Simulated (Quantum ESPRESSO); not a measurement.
## Aluminum: vibrational entropy S against temperature, fitted and tested on a withheld row

System: Aluminum, 1 Al in the cell, space group Fm-3m. Cell as run: a = 2.854, b = 2.854, c = 2.854 Å, angles 60.0, 60.0, 60.0°, 1 atoms. From the study “Aluminum (Fm-3m): phonons and their coupling to the electrons”.

Method: DFT PBE, scalar-relativistic, plane waves, PseudoDojo norm-conserving pseudopotentials (Quantum ESPRESSO 7.5). Settings shared by all rows: cutoff 40 Ry, 18×18×18 k-mesh, Marzari-Vanderbilt occupations, smearing width 0.02 Ry, 6×6×6 q-mesh, acoustic sum rule “crystal”, DOS mesh 19×19×19. These are harmonic frequencies at zero temperature: anharmonic shifts and linewidths and thermal expansion are left out.

Harmonic thermodynamic functions per atom, summed over the density of states scaled to three modes an atom; melting is ignored.

The table, with one value held back:

```
temperature (K)  vibrational entropy S (J/mol-atom/K)
              0                                  0.00
             50                                  1.21
            100                                  6.69
            200                                 18.53
            300                                 27.39
            400                                 34.10
            500                                 39.44
            600                                     ?
            700                                 47.64
            800                                 50.92
            900                                 53.83
           1000                                 56.43
```

**Question.** Choose a law, fit it, and give the withheld vibrational entropy S (temperature = 600 K).

**Law.** At high temperature the harmonic entropy is S = 3R [ln(T/θ₀) + 1] + b/T², with kθ₀ the geometric mean of ħω, so S − 3R ln T is a straight line in 1/T² (3R = 24.943 J/(mol K), T in K). Only rows from 300 K up are used. In symbols, S − 3R ln T = c0 + c1 (10⁴/T²), with vibrational entropy S in J/mol-atom/K.

**Fit.** Least squares on 7 rows: the means are 0.0388556 for 10⁴/T² and -115.586 for S − 3R ln T; the sums about the means are Sxx = 0.00819644 and Sxy = 0.0803725. So c1 = Sxy/Sxx = 9.8058 and c0 = -115.586 − c1 × 0.0388556 = -115.967.

```
temperature (K)    10⁴/T²  S − 3R ln T  computed     fit  computed − fit
            300   0.11111    -114.8817     27.39  27.394          -0.004
            400    0.0625    -115.3475     34.10  34.093           0.007
            500      0.04    -115.5735     39.44  39.439           0.001
            700  0.020408    -115.7662     47.64  47.639           0.001
            800  0.015625    -115.8169     50.92  50.923          -0.003
            900  0.012346    -115.8449     53.83  53.829           0.001
           1000      0.01    -115.8729     56.43  56.434          -0.004
```

The intercept is 3R (1 − ln θ₀), so θ₀ = exp(1 − c0/3R) = 284 K, or 197 cm⁻¹.

**Prediction.** At temperature = 600 K, 10⁴/T² = 0.027778, the fit gives S − 3R ln T = -115.6946, so the law predicts 43.867 J/mol-atom/K. The computed value is 43.87 J/mol-atom/K, within one unit of its last digit of the prediction. The row lies between fitted rows, so this is an interpolation.

Wall times in the study that this comes from, which may hold more runs than are used here (PBE, Al, 1 atom, k-mesh 18×18×18, cutoff 40 Ry, q-mesh 6×6×6), on shared hosts:

| program | run | hardware | wall time |
| --- | --- | --- | --- |
| Quantum ESPRESSO's ph.x | phonons by linear response | 4 MPI ranks of Intel Xeon at 2.70GHz | 38 min |
| Quantum ESPRESSO's matdyn.x | phonon density of states, Eliashberg function | 1 thread of Intel Xeon at 2.70GHz | 22 s |

Each time is that of one step. Some steps read the files of earlier runs, which need not all be listed here.

[Host names and launcher messages were left out of these logs when they were recorded.]

[Logs are printed without paths, hosts, clocks, repeated set-up lines and the standing remarks that a program may print on its own settings, such as how far it seeks lower states.]

[Hosts, paths, dates, database ids (printed as entryN), source tags and the programs' standing remarks are cut or masked in the printed files.]
